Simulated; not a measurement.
## From LDA to G0W0: CsAuBr3 (I4/mmm)

How far does one-shot GW move the LDA gap of CsAuBr3 (I4/mmm)?

Method: LDA, then G0W0 on it, plane waves, PAW.

In doubt: one-shot GW on d or f shells is unsure (step 3), so the values of those runs are not to be relied on.

### 1. The structure

It takes space group I4/mmm (No. 139, tetragonal). Conventional cell: a = 7.759 Å, b = 7.759 Å, c = 11.308 Å, α = 90.00°, β = 90.00°, γ = 90.00°. Nearest to Cs lie 12 Br at 3.90 to 3.95 Å. Nearest to Au lie 4 Br at 2.44 Å. Au has 6 Br at 2.40 to 3.05 Å nearest. Nearest to Br lie 2 Au at 2.44 to 3.05 Å and 4 Cs at 3.95 Å. Br has 2 Au at 2.40 to 3.25 Å and 4 Cs at 3.90 Å nearest. Farther neighbours and most contacts between anions are not listed.

The cell and positions come from the Crystallography Open Database and are kept as given unless a step says otherwise. Spin-orbit coupling is left out unless a step names it. The default PAW set here is soft_2. Its files were made with PBE.

### 2. The LDA band structure

Levels along a band path and on the mesh show where this functional puts the band edges.

This step: DFT, LDA, plane waves, PAW.

input.yaml reads:

```yaml
crystal:
  lattice:
    - [-3.8796, 3.8796, 5.65395]
    - [3.8796, -3.8796, 5.65395]
    - [3.8796, 3.8796, -5.65395]
  atoms:
    - { symbol: Cs, position: [0.75, 0.25, 0.5] }
    - { symbol: Cs, position: [0.25, 0.75, 0.5] }
    - { symbol: Au, position: [0.0, 0.0, 0.0] }
    - { symbol: Au, position: [0.5, 0.5, 0.0] }
    - { symbol: Br, position: [0.222, 0.222, 0.444] }
    - { symbol: Br, position: [0.222, 0.778, 0.0] }
    - { symbol: Br, position: [0.778, 0.778, 0.556] }
    - { symbol: Br, position: [0.778, 0.222, 0.0] }
    - { symbol: Br, position: [0.7122, 0.7122, 0.0] }
    - { symbol: Br, position: [0.2878, 0.2878, 0.0] }
kpoints:
  mp_grid: { grid: [4, 4, 4] }
  band_path:
    path:
      - [[0.0, 0.0, 0.0], [0.0, 0.0, 0.5], [0.25, 0.25, 0.25], [0.0, 0.5, 0.0], [0.0, 0.0, 0.0], [0.5, 0.5, -0.5], [0.36770908, 0.63229092, -0.36770908]]
      - [[-0.36770908, 0.36770908, 0.36770908], [0.0, 0.0, 0.0]]
      - [[0.0, 0.0, 0.5], [-0.23541817, 0.23541817, 0.5]]
      - [[0.5, 0.5, -0.23541817], [0.5, 0.5, -0.5]]
    npoints: 10
hamiltonian:
  xc: lda
scf:
  occupations: { method: fermi_dirac, width: 0.02 }
  n_extra_bands: 7
output:
  eigenvalues: true
```

Launch:

```bash
dft run input.yaml --threads 16 --pin off --max-ram 82944MiB --backend cuda --events-out ev --progress --plain --runs-dir out --devices 1 --max-vram 78GiB
```

Numbers of over 12 decimals in the logs are rounded to 6 here.

Output:

```text
scf.n_extra_bands = 7 over 49 filled bands (N_el = 98.0): the run solves 56 bands
GPUs: using 1 of 1 available (devices: 1).
Engine: dft, aarch64-unknown-linux-gnu
Pseudopotentials: kind: paw
Pseudopotential: Cs, paw, valence charge 9, recommended cutoff 420 eV (normal), Cs.paw
Pseudopotential: Au, paw, valence charge 19, recommended cutoff 420 eV (normal), Au.paw
Pseudopotential: Br, paw, valence charge 7, recommended cutoff 420 eV (normal), Br.paw
Functional definition: SPW92
  exchange = slater_x
  correlation = pw_c
device memory: the entry about to start is reckoned to put 16.1 GiB on a device that reports 111.9 GiB free (of which the cap on the GPU budget leaves the run 78.0 GiB)
GPU FFT provider: cuFFT
GPU libraries: cuBLAS 13.8.1, cuFFT 12.4.0, cuSOLVER 12.3.2
GPU matrix products: emulated (plane waves: as basis.precision tells), large ones in fixed point in workspaces of 1.00 GiB
Crystal: 10 atoms, lattice volume = 340.397 Å³
Basis set: ecut = 420 eV, 6639 PW (Γ)
Bands: 56, of which v1, the nominal top of the filled ones, is band 49 counted from 1 (48 counted from 0)
Symmetry: 16 space group operations
Space group: I4/mmm (ITA 139), of the structure as read, at distance tolerance 7.0e-5 Å
k-points: 13 of 64
Non-local potential: Cs, projectors of the file, l = 0: 3, l = 1: 2, l = 2: 2, l = 3: 2
Non-local potential: Au, projectors of the file, l = 0: 3, l = 1: 2, l = 2: 2, l = 3: 1
Non-local potential: Br, projectors of the file, l = 0: 2, l = 1: 2, l = 2: 2
PAW form: soft (Blöchl's): semilocal exchange-correlation on the pseudo side does not see the compensation charge
PAW frozen core: Cs, regenerated for the run's functional, and the local potential with it (the file was generated under x = pbe(κ = 0.804, μ = 0.219515), c = pbe(β = 0.066725))
PAW frozen core: Au, regenerated for the run's functional, and the local potential with it (the file was generated under x = pbe(κ = 0.804, μ = 0.219515), c = pbe(β = 0.066725))
PAW frozen core: Br, regenerated for the run's functional, and the local potential with it (the file was generated under x = pbe(κ = 0.804, μ = 0.219515), c = pbe(β = 0.066725))
PAW one-centre angular grid: Cs, 194 points (default); XC on 64 Gauss nodes
PAW one-centre angular grid: Au, 590 points (default); XC on 64 Gauss nodes
PAW one-centre angular grid: Br, 110 points (default); XC on 64 Gauss nodes
Initial density: superposition of atomic densities (neutral atoms: chi_scale 0, normalization atom), corrected by the library's trained network
Initial wavefunctions: pseudopotential atomic-orbital guess
GPU buffer pool allocated for 157464 grid points (all kernels)
GPU transforms: local potential and band sums: pruned to the plane-wave sphere, on 54×54×54
Functional: x = slater, c = lda
SCF iter   1: F=—  HF=-52911.457623 eV  |F-HF|=—  |Δ(HF+E_count)|=         —  Δρ=4.31e-3  dr2=4.23e-2  ethr=1.77e-3  ⟨swp⟩=10.5  Hψ=3692  notcnv=0  defer=2
preconditioner: auto → Resta (q_TF=auto, 2.217 Å⁻¹)  ε∞=4.4  [insulator: Δε(μ)=0.860 eV  Ē_g=9.581 eV  σ=0.020 eV  W_gap=1.00  n_scr=58 (ndim 8)  ℏωp=17.8 eV  f_vac=0.042  D(μ)=0.00/eV (n_scr^D=0)  ε∞_Penn≈4.4]
SCF iter   2: F=—  HF=-52911.451332 eV  |F-HF|=—  |Δ(HF+E_count)|=   6.29e-3  Δρ=2.33e-3  dr2=1.28e-2  ethr=4.32e-5  ⟨swp⟩=2.8  Hψ=1385  notcnv=0  defer=27
SCF iter   3: F=—  HF=-52911.449488 eV  |F-HF|=—  |Δ(HF+E_count)|=   1.84e-3  Δρ=8.43e-4  dr2=2.76e-3  ethr=1.31e-5  ⟨swp⟩=2.1  Hψ=1089  notcnv=0  defer=27
SCF iter   4: F=—  HF=-52911.449131 eV  |F-HF|=—  |Δ(HF+E_count)|=   3.57e-4  Δρ=1.97e-4  dr2=1.40e-4  ethr=2.81e-6  ⟨swp⟩=2.0  Hψ=1272  notcnv=0  defer=27
SCF iter   5: F=—  HF=-52911.448875 eV  |F-HF|=—  |Δ(HF+E_count)|=   2.55e-4  Δρ=1.32e-4  dr2=9.98e-5  ethr=1.42e-7  ⟨swp⟩=2.2  Hψ=1191  notcnv=0  defer=27
SCF iter   6: F=—  HF=-52911.449721 eV  |F-HF|=—  |Δ(HF+E_count)|=   8.46e-4  Δρ=2.69e-5  dr2=5.34e-6  ethr=1.02e-7  ⟨swp⟩=2.1  Hψ=1034  notcnv=0  defer=27
SCF iter   7: F=—  HF=-52911.449721 eV  |F-HF|=—  |Δ(HF+E_count)|=   1.26e-8  Δρ=1.00e-5  dr2=7.32e-7  ethr=5.45e-9  ⟨swp⟩=2.0  Hψ=1303  notcnv=0  defer=27
SCF iter   8: F=-52911.449721 eV  HF=-52911.449721 eV  |F-HF|=3.62e-8  |Δ(HF+E_count)|=   6.61e-9  Δρ=3.49e-6  dr2=7.66e-8  ethr=1.02e-10  ⟨swp⟩=9.8  Hψ=2898  notcnv=0
SCF 1 converged in 8 iterations: F = -52911.449721 eV  dr2 = 7.66e-8
  greatest PAW one-centre occupation: 1.003 electrons in one spin orbital (limit 2), on the Au atom at site 2 (counted from 0), in its partial waves of l = 0
device memory: the entry about to start is reckoned to put 15.9 GiB on a device that reports 111.9 GiB free (of which the cap on the GPU budget leaves the run 78.0 GiB)
NSCF: frozen V_eff on 94 k-points, pencils in batches of 32, up to order 248
SCF converged after 8 iterations
Free energy (F): -52911.449721 eV
Harris-Foulkes:  -52911.449721 eV  (|F-HF|=3.62e-8)
Internal energy: -52911.449721 eV  (E = F + TS)
E sigma→0 (E₀):  -52911.449721 eV
Fermi energy:    4.370105 eV
--- Per-component energies (eV) ---
  E_band       = -1175.149088
  E_kinetic    = 2295.706004
  E_local      = -9688.524744  (includes V_loc(G=0)·N_el)
  E_nonlocal   = 658.069804
  E_hartree    = 3921.661802
  E_xc         = -2363.716496
  E_vxc        = -1429.257368  (∫ρ·V_xc dr)
  E_paw        = -41617.731367  (= ΣΔE_a)
  E_vpaw       = -854.481070  (= ΣTr[D̂ρ^β])
  E_aug_tail   = 0.002512  (compensation charges beyond the density's cutoff)
  E_ewald      = -6119.742851
  E_core_change = 2.825616  (= ΣΔE_core)
  E_smearing   = -0.000000  (= −TS)
  E_closure    = -0.000000  (closes the sum)
  Σ components = -52911.449721   (vs F -52911.449721, Δ=0.00e0)
--- Band table (eV; the first three rows and the last of 13) ---
  k-point 0: bands = [... 45 lower, 3.2186, 3.4162, 3.5480, 3.5480, 5.7179, 6.8237, 8.1774, 8.7416, ... 3 higher]
  k-point 1: bands = [... 45 lower, 3.2382, 3.3914, 3.5289, 3.5835, 5.3692, 7.1566, 8.7281, 9.1215, ... 3 higher]
  k-point 2: bands = [... 45 lower, 3.0234, 3.2095, 3.2917, 3.5130, 5.8233, 8.3427, 9.4848, 9.6454, ... 3 higher]
  k-point 12: bands = [... 45 lower, 2.9316, 3.3909, 3.3909, 3.4011, 5.7127, 8.2674, 9.2775, 9.7270, ... 3 higher]
```

Run time: 1.5 s. Hardware: 1 × NVIDIA GB200 (shared by 2 runs) with 16 threads of Arm Neoverse V2, shared host; peak memory 1.3 GiB.

This step gave:

```yaml
filled_bands: 49
gap: 0.8576 eV
valence_top_at: k = (-0.221, 0.221, 0.221)
conduction_bottom_at: k = (0.250, -0.250, 0.250)
least_direct_gap: 0.8843 eV
```

Over mesh and path the gap is 0.858 eV, from k = (-0.221, 0.221, 0.221) to k = (0.250, -0.250, 0.250). The least direct gap found is 0.884 eV, at k = (-0.221, 0.221, 0.221). On the 4×4×4 mesh alone the same run gives 0.897 eV, so that mesh misses an edge of LDA: 0.897 − 0.858 = +0.039 eV.

The electronic bands at the labelled points (eV, zero at the top of the highest nominally filled band):

| point | band 46 | band 47 | band 48 | band 49 | band 50 | band 51 | band 52 | band 53 |
| --- | --- | --- | --- | --- | --- | --- | --- | --- |
| Γ | -0.75 | -0.55 | -0.42 | -0.42 | 1.75 | 2.86 | 4.21 | 4.78 |
| halfway | -0.73 | -0.57 | -0.44 | -0.38 | 1.40 | 3.19 | 4.76 | 5.16 |
| X | -0.94 | -0.76 | -0.67 | -0.45 | 1.86 | 4.38 | 5.52 | 5.68 |
| halfway | -0.92 | -0.76 | -0.70 | -0.52 | 1.77 | 4.27 | 5.22 | 5.67 |
| P | -0.97 | -0.76 | -0.66 | -0.66 | 1.68 | 4.16 | 5.08 | 6.05 |
| halfway | -0.85 | -0.76 | -0.66 | -0.62 | 1.40 | 3.83 | 4.34 | 5.67 |
| N | -0.79 | -0.76 | -0.56 | -0.09 | 0.87 | 3.57 | 3.79 | 5.35 |
| halfway | -0.67 | -0.57 | -0.50 | -0.25 | 1.31 | 2.95 | 4.57 | 4.69 |
| Γ | -0.75 | -0.55 | -0.42 | -0.42 | 1.75 | 2.86 | 4.21 | 4.78 |
| halfway | -0.92 | -0.57 | -0.57 | -0.56 | 1.75 | 3.03 | 4.57 | 5.28 |
| M | -1.03 | -0.57 | -0.57 | -0.56 | 1.75 | 4.30 | 5.31 | 5.76 |
| halfway | -0.98 | -0.60 | -0.59 | -0.57 | 1.61 | 4.33 | 5.19 | 5.41 |
| S | -0.69 | -0.62 | -0.58 | -0.56 | 1.28 | 4.40 | 4.51 | 5.63 |
| jump to S0 | -0.69 | -0.62 | -0.58 | -0.56 | 1.28 | 4.40 | 4.51 | 5.63 |
| halfway | -0.77 | -0.56 | -0.48 | -0.02 | 1.00 | 3.09 | 4.67 | 5.02 |
| Γ | -0.75 | -0.55 | -0.42 | -0.42 | 1.75 | 2.86 | 4.21 | 4.78 |
| jump to X | -0.94 | -0.76 | -0.67 | -0.45 | 1.86 | 4.38 | 5.52 | 5.68 |
| halfway | -0.93 | -0.76 | -0.66 | -0.49 | 1.64 | 4.43 | 5.12 | 5.63 |
| R | -0.73 | -0.63 | -0.55 | -0.43 | 1.26 | 4.57 | 4.66 | 5.93 |
| jump to G | -0.73 | -0.63 | -0.55 | -0.43 | 1.26 | 4.57 | 4.66 | 5.93 |
| halfway | -0.75 | -0.63 | -0.59 | -0.58 | 1.48 | 4.37 | 5.06 | 5.50 |
| M | -1.03 | -0.57 | -0.57 | -0.56 | 1.75 | 4.30 | 5.31 | 5.76 |

### 3. G0W0 on the 4×4×4 mesh

G0W0 replaces the xc potential by a self-energy built once from the orbitals of the start. Levels are corrected in the window of bands that the input names, at points of the mesh.

This step: G0W0 on LDA, plane waves, PAW.

input.yaml reads:

```yaml
crystal:
  lattice:
    - [-3.8796, 3.8796, 5.65395]
    - [3.8796, -3.8796, 5.65395]
    - [3.8796, 3.8796, -5.65395]
  atoms:
    - { symbol: Cs, position: [0.75, 0.25, 0.5] }
    - { symbol: Cs, position: [0.25, 0.75, 0.5] }
    - { symbol: Au, position: [0.0, 0.0, 0.0] }
    - { symbol: Au, position: [0.5, 0.5, 0.0] }
    - { symbol: Br, position: [0.222, 0.222, 0.444] }
    - { symbol: Br, position: [0.222, 0.778, 0.0] }
    - { symbol: Br, position: [0.778, 0.778, 0.556] }
    - { symbol: Br, position: [0.778, 0.222, 0.0] }
    - { symbol: Br, position: [0.7122, 0.7122, 0.0] }
    - { symbol: Br, position: [0.2878, 0.2878, 0.0] }
kpoints:
  mp_grid: { grid: [4, 4, 4] }
hamiltonian:
  xc: lda
  pseudopotentials: { kind: paw, source: dft }
scf:
  occupations: { method: fixed }
gw:
  n_empty_bands: 2873
  ecut_chi: 240.0
  qp_bands: [v3, c3]
  qp_kpoints: band_edges
  screening: { model: contour_deformation }
```

Output:

```text
GPUs: using 1 of 1 available (devices: 1).
[...]
Crystal: 10 atoms, lattice volume = 340.397 Å³
Basis set: ecut = 680 eV, 13677 PW (Γ)
Bands: 95, of which v1, the nominal top of the filled ones, is band 79 counted from 1 (78 counted from 0)
Symmetry: 16 space group operations
[...]
k-points: 13 of 64
[...]
SCF iter   1: F=—  HF=-73140.623370 eV  |F-HF|=—  |Δ(HF+E_count)|=         —  Δρ=4.53e-2  dr2=1.50e1  ethr=3.10e-3  ⟨swp⟩=11.9  Hψ=5249  notcnv=0  defer=179
[...]
SCF iter   6: F=—  HF=-73134.469728 eV  |F-HF|=—  |Δ(HF+E_count)|=   7.55e-3  Δρ=8.38e-4  dr2=3.05e-3  ethr=1.82e-5  ⟨swp⟩=5.0  Hψ=2186  notcnv=0  defer=182
[...]
SCF iter   8: F=—  HF=-73134.469557 eV  |F-HF|=—  |Δ(HF+E_count)|=   8.37e-5  Δρ=6.05e-5  dr2=9.89e-6  ethr=6.81e-8  ⟨swp⟩=3.2  Hψ=2561  notcnv=0  defer=182
[...]
SCF iter  10: F=-73134.469558 eV  HF=-73134.469558 eV  |F-HF|=7.14e-9  |Δ(HF+E_count)|=   3.92e-7  Δρ=2.86e-6  dr2=3.61e-8  ethr=6.33e-11  ⟨swp⟩=29.5  Hψ=11761  notcnv=0
SCF 1 converged in 10 iterations: F = -73134.469558 eV  dr2 = 3.61e-8
[...]
NSCF: frozen V_eff on 13 k-points
[...]
SCF converged after 10 iterations
[...]
3    80      6.5277   -19.4319    -2.4266   -22.0263  0.7038     6.6971     6.6956  root
     3    81      8.1645   -13.3558    -3.8935   -17.6937  0.7242     8.6078     8.6090  root
     3    82      9.7858    -5.0145    -3.8931    -9.4329  0.7746    10.3293    10.3110  root
     4    77      4.4814   -21.7134     2.7096   -18.1825  0.6904     3.5532     3.6601  root ?
     4    78      4.5602   -23.1808     3.0033   -19.3738  0.6825     3.6574     3.7566  root
     4    79      4.6841   -22.1702     2.8937   -18.4292  0.6915     3.7110     3.8368  root ?
     4    80      6.6706   -19.7438    -2.3048   -22.1732  0.7018     6.7961     6.7953  root
     4    81      9.0854   -12.1665    -4.3686   -16.9900  0.7306     9.5633     9.5402  root
     4    82      9.7969   -10.8261    -4.5463   -15.8380  0.7205    10.2892    10.2625  root
     5    77      4.4647   -23.2206     3.1757   -19.2383  0.6766     3.5531     3.6580  root ?
     5    78      4.6653   -23.1370     2.9322   -19.3813  0.6884     3.7360     3.8418  root ?
     5    79      5.1294   -22.7477     1.5594   -20.6191  0.7070     4.5359     4.5602  root
     5    80      6.0861   -18.3889    -2.2994   -20.8482  0.7178     6.2470     6.2460  root
     5    81      8.7857   -11.2561    -4.2266   -15.9269  0.7312     9.2420     9.2300  root
     5    82      9.0092   -10.6731    -4.2917   -15.4743  0.7575     9.5253     9.5187  root
     6    77      4.5166   -23.0506     3.0014   -19.2485  0.6813     3.6181     3.7159  root
     6    78      4.6046   -22.3830     2.9855   -18.5554  0.6877     3.6384     3.7625  root ?
     6    79      4.8237   -23.0854     1.9515   -20.5082  0.6991     4.1629     4.1981  root
     6    80      6.4976   -18.9703    -2.4187   -21.5553  0.7074     6.6654     6.6640  root
     6    81      8.5976   -11.7652    -4.1655   -16.3827  0.7426     9.0731     9.0496  root
     6    82      9.9603   -11.1154    -4.5624   -16.1855  0.7530    10.4881    10.4680  root
     7    77      4.4588   -22.0518     3.0540   -18.1355  0.6885     3.4489     3.5966  root ?
     7    78      4.5641   -22.2099     2.9813   -18.3870  0.6872     3.5980     3.7224  root ?
     7    79      4.5641   -22.2099     2.9813   -18.3870  0.6872     3.5980     3.7224  root ?
     7    80      6.8963   -19.6215    -2.5338   -22.3178  0.6939     7.0605     7.0588  root
     7    81      9.3706   -11.8222    -4.5415   -16.7831  0.6911     9.7977     9.7900  root
     7    82     10.2874   -12.8918    -4.9334   -18.3390  0.7048    10.8516    10.8012  root
     8    77      4.6509   -22.7794     3.0138   -18.9243  0.6877     3.6876     3.8096  root ?
     8    78      4.6509   -22.7794     3.0138   -18.9243  0.6877     3.6876     3.8096  root ?
     8    79      4.6652   -20.0996     2.5514   -16.5560  0.7017     3.6094     3.6730  root
     8    80      6.9693   -20.3601    -2.6993   -23.2322  0.6777     7.1445     7.1420  root
     8    81      8.2498   -12.5462    -3.9641   -16.9478  0.7232     8.6892     8.6873  root
     8    82      9.7948    -5.4348    -3.8982    -9.8607  0.7760    10.3384    10.3225  root
     9    77      4.5489   -19.9107     2.5922   -16.3390  0.6983     3.5014     3.5693  root
     9    78      4.6471   -23.3667     3.1019   -19.4296  0.6852     3.6942     3.8119  root ?
     9    79      4.6786   -22.4823     2.1842   -19.6293  0.6918     3.9623     4.0098  root
     9    80      6.5416   -19.5006    -2.4309   -22.0968  0.7028     6.7085     6.7070  root
     9    81      9.0643   -12.3092    -4.2948   -17.0485  0.7247     9.5279     9.5089  root
     9    82      9.7735   -10.6714    -4.4816   -15.6206  0.7227    10.2651    10.2411  root
    10    77      4.6093   -22.8891     3.0634   -18.9919  0.6853     3.6580     3.7754  root ?
    10    78      4.7085   -22.8684     3.0141   -19.0078  0.6889     3.7373     3.8620  root ?
    10    79      5.1771   -22.8117     1.4846   -20.7771  0.7092     4.6055     4.6271  root
    10    80      6.0783   -18.3508    -2.3026   -20.8160  0.7181     6.2420     6.2409  root
    10    81      8.6573   -11.7569    -4.2015   -16.4358  0.7202     9.1382     9.1348  root
    10    82      9.8740   -10.9596    -4.5040   -15.9384  0.7433    10.3603    10.3489  root
    11    77      4.5932   -23.7998     3.2182   -19.7554  0.6811     3.6536     3.7669  root ?
    11    78      4.6651   -22.8251     3.0300   -18.9535  0.6874     3.7014     3.8235  root ?
    11    79      4.8069   -23.3500     1.8835   -20.8679  0.7001     4.1776     4.2083  root
    11    80      6.4592   -18.8668    -2.4390   -21.4824  0.7088     6.6375     6.6359  root
    11    81      9.7707   -13.1137    -4.6943   -18.2447  0.7098    10.2301    10.2074  root
    11    82      9.8824   -12.3221    -4.6334   -17.4863  0.7486    10.4270    10.4131  root
    12    77      4.6466   -23.7532     3.1764   -19.7420  0.6840     3.6944     3.8117  root ?
    12    78      4.6466   -23.7532     3.1764   -19.7420  0.6840     3.6944     3.8117  root ?
    12    79      4.6576   -20.0763     2.5544   -16.5317  0.7014     3.6032     3.6674  root
    12    80      6.9666   -20.3513    -2.6992   -23.2228  0.6778     7.1413     7.1389  root
    12    81      9.5178   -13.8749    -4.5125   -18.8372  0.6622     9.9611     9.9676  root
    12    82     10.5338    -4.9179    -3.9818    -9.4427  0.7686    11.0991    11.0767  root
```

It took 8.4 min on 1 × NVIDIA GB200 (shared by 2 runs) with 16 threads; peak memory 37 GiB; 19 min of CPU time.

Numbers from this step:

| Item | Value |
| --- | --- |
| bands summed | 2952 |
| RPA ε∞ on this mesh (eigenvalues) | 3.897, 11.72, 11.72 |
| plane waves in the screening matrix | 2799 |
| q-points in the mesh | 64 |
| G0W0 gap over the corrected points | 1.614 eV |
| k of the valence top | 0.25, -0.25, 0.25 |
| k of the conduction bottom | 0.25, -0.25, 0.25 |
| starting gap on the mesh | 0.9012 eV |
| Z at the valence top | 0.7092 |
| Z at the conduction bottom | 0.7181 |
| least direct G0W0 gap over the corrected points | 1.614 eV |

Over all 13 irreducible mesh points the G0W0 gap is 1.614 eV, direct, at k = (0.250, -0.250, 0.250). The LDA gap of this run on the mesh is 0.901 eV. The two states that bound the G0W0 gap lie that far apart at the start, so the correction of the gap is 1.614 − 0.901 = +0.713 eV. The start of this run differs from the step before in files (soft_2 PAW and hard PAW) and plane-wave cutoff (420 eV and 680 eV). The program marks 26 of the 78 corrected levels as in doubt (energies apart, Σc rises), neither edge state among them.

Labels follow the order of the start: v1 is the top filled band, c1 the lowest empty one; levels that stay degenerate share a row, the window can cut a multiplet, doubted levels are not marked in this list, bands outside the window were not corrected, and the list may be a part of the corrected levels. The levels before and after the correction (eV, zero at the valence-band top of each column):

|  | conduction bottom | valence top |
| --- | --- | --- |
| Kohn-Sham | 0.90 | 0.00 |
| G0W0 | 1.61 | 0.00 |

|  | level | occupation | energy (eV) |
| --- | --- | --- | --- |
| Kohn-Sham | (0.25 -0.25 0.25) v3 | 2 | -0.568 |
| Kohn-Sham | (0.25 -0.25 0.25) v2 | 2 | -0.469 |
| Kohn-Sham | (0.25 -0.25 0.25) v1 | 2 | 0.000 |
| Kohn-Sham | (0.25 -0.25 0.25) c1 | 0 | 0.901 |
| Kohn-Sham | (0.25 -0.25 0.25) c2 | 0 | 3.480 |
| Kohn-Sham | (0.25 -0.25 0.25) c3 | 0 | 4.697 |
| G0W0 | (0.25 -0.25 0.25) v3 | 2 | -0.852 |
| G0W0 | (0.25 -0.25 0.25) v2 | 2 | -0.765 |
| G0W0 | (0.25 -0.25 0.25) v1 | 2 | 0.000 |
| G0W0 | (0.25 -0.25 0.25) c1 | 0 | 1.614 |
| G0W0 | (0.25 -0.25 0.25) c2 | 0 | 4.508 |
| G0W0 | (0.25 -0.25 0.25) c3 | 0 | 5.722 |

The parts of the quasiparticle energy for the two states that bound the G0W0 gap, in eV on the run's own scale (QP = start + Σx + Σc − Vxc, with Σc at the quasiparticle energy):

| edge | k | band | start | Σx | Σc | Vxc | Z | QP |
| --- | --- | --- | --- | --- | --- | --- | --- | --- |
| valence top | (0.250, -0.250, 0.250) | 79 | 5.177 | −22.812 | 1.485 | −20.777 | 0.709 | 4.627 |
| conduction bottom | (0.250, -0.250, 0.250) | 80 | 6.078 | −18.351 | −2.303 | −20.816 | 0.718 | 6.241 |

(Part 1 of 2 ends here.)

[Paths, hosts, dates, memory and timing lines, banners, echoed tables and standing remarks are left out of the program output.]

[Logs are printed without paths, hosts, clocks, repeated set-up lines and the standing remarks that a program may print on its own settings, such as how far it seeks lower states.]

[Runs of the session that timed out or met a known fault of the program may be left out.]

[Cells called generated may have been cut or substituted from an entry of the Crystallography Open Database or the Materials Project.]

[Hosts, paths, dates, database ids (printed as entryN), source tags and the programs' standing remarks are cut or masked in the printed files.]

[Where an RPA ε∞ is given, it is that of the G0W0 mesh and is not shown converged in it. Names of k-points follow the symmetry that the program found, which can be lower than the space group named. Band edges on a path are those of the sampled points; other points can move an edge, and change direct to indirect where valleys lie close.]

[Hybrid gaps are those of their k-mesh and are not shown converged in it.]
